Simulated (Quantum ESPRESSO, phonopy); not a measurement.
# ZnSe: B_T against temperature, fitted and tested on a withheld row

System: ZnSe, 1 Zn and 1 Se in the cell, space group F-43m. Cell as run: a = 3.934, b = 3.934, c = 3.934 Å, angles 60.0, 60.0, 60.0°, 2 atoms. From the study “Grüneisen parameters and expansion of ZnSe (F-43m)”.

Method: DFT LDA, scalar-relativistic, plane waves, GBRV ultrasoft pseudopotentials (Quantum ESPRESSO 7.5). Settings shared by all rows: cutoff 45 Ry. The q-mesh is coarse, and the expansion can converge slowly with it.

Phonopy-qha, vinet fit of F(V) at each temperature; no electronic free energy.

Results; the value marked ? is withheld:

```
temperature (K)  B_T (GPa)
            100      69.90
            150      69.34
            200      68.73
            250      68.11
            300      67.48
            350      66.84
            400      66.21
            450      65.57
            500      64.92
            550      64.28
            600      63.63
            650      62.98
            700      62.33
            750      61.68
            800          ?
            850      60.36
```

Q: Fit the rows given and predict the B_T at temperature = 800 K.

**Law.** Once most modes are excited, both the growth of the volume and the vibrations' own part of the curvature go almost in proportion to T, so B_T is close to a straight line. Only rows from 300 K up are used. In symbols, B_T = c0 + c1 τ, τ = T/100 K, with B_T in GPa.

**Fit.** Least squares on 11 rows: the means are 5.54545 for τ and 64.2073 for the value; the sums about the means are Sxx = 30.2273 and Sxy = -39.0986. So c1 = Sxy/Sxx = -1.2935 and c0 = 64.2073 − c1 × 5.54545 = 71.3803.

```
temperature (K)    τ  computed     fit  computed − fit
            300    3     67.48  67.500          -0.020
            350  3.5     66.84  66.853          -0.013
            400    4     66.21  66.206           0.004
            450  4.5     65.57  65.560           0.010
            500    5     64.92  64.913           0.007
            550  5.5     64.28  64.266           0.014
            600    6     63.63  63.619           0.011
            650  6.5     62.98  62.973           0.007
            700    7     62.33  62.326           0.004
            750  7.5     61.68  61.679           0.001
            850  8.5     60.36  60.386          -0.026
```

The modulus falls by 1.29 GPa for each 100 K, 1.9 % of its value at 300 K.

**Prediction.** At temperature = 800 K, τ = 8, so the law predicts 61.032 GPa. The computed value is 61.02 GPa, 0.012 below the prediction (under 0.1 % of it). The row lies between fitted rows, so this is an interpolation. The miss is about equal to the rms residual of the fit, 0.013.

Wall times in the study that this comes from, which may hold more runs than are used here (LDA, ZnSe, cutoff 45 Ry), on shared hosts:

| program | run | atoms | k-mesh | supercell | hardware | runs | wall time |
| --- | --- | --- | --- | --- | --- | --- | --- |
| Quantum ESPRESSO's pw.x | SCF | 2 | 6×6×6 | – | 8 MPI ranks of Arm Neoverse V1 | 1 | 2.5 s |
| Quantum ESPRESSO's pw.x | cell relaxation | 2 | 8×8×8 | – | 8 MPI ranks of Arm Neoverse V1 | 1 | 17 s |
| Quantum ESPRESSO's pw.x | SCF | 2 | 8×8×8 | – | 8 MPI ranks of Arm Neoverse V1 | 7 | 3.2 to 5 s each |
| Quantum ESPRESSO's ph.x | phonons by linear response | 2 | 8×8×8 | – | 8 MPI ranks of Arm Neoverse V1 | 7 | 65 s to 1.8 min each |
| Quantum ESPRESSO's pw.x | SCF | 16 in the unit cell | 3×3×3 | 2×2×2 | 4 MPI ranks of Arm Neoverse V1 | 8 | 3.2 to 4.7 min each |

Each time is that of one step. Some steps read the files of earlier runs, which need not all be listed here.

[Logs are printed without paths, hosts, clocks, repeated set-up lines and the standing remarks that a program may print on its own settings, such as how far it seeks lower states.]

[Hosts, paths, dates, database ids (printed as entryN), source tags and the programs' standing remarks are cut or masked in the printed files.]

[A step with changed settings may run another functional than the one named; its input shows which.]

[Pressures of single members of a volume series are the stress at the run's cutoff; with an incomplete basis they can lie off −dE/dV of the same runs, and they are not shown converged.]
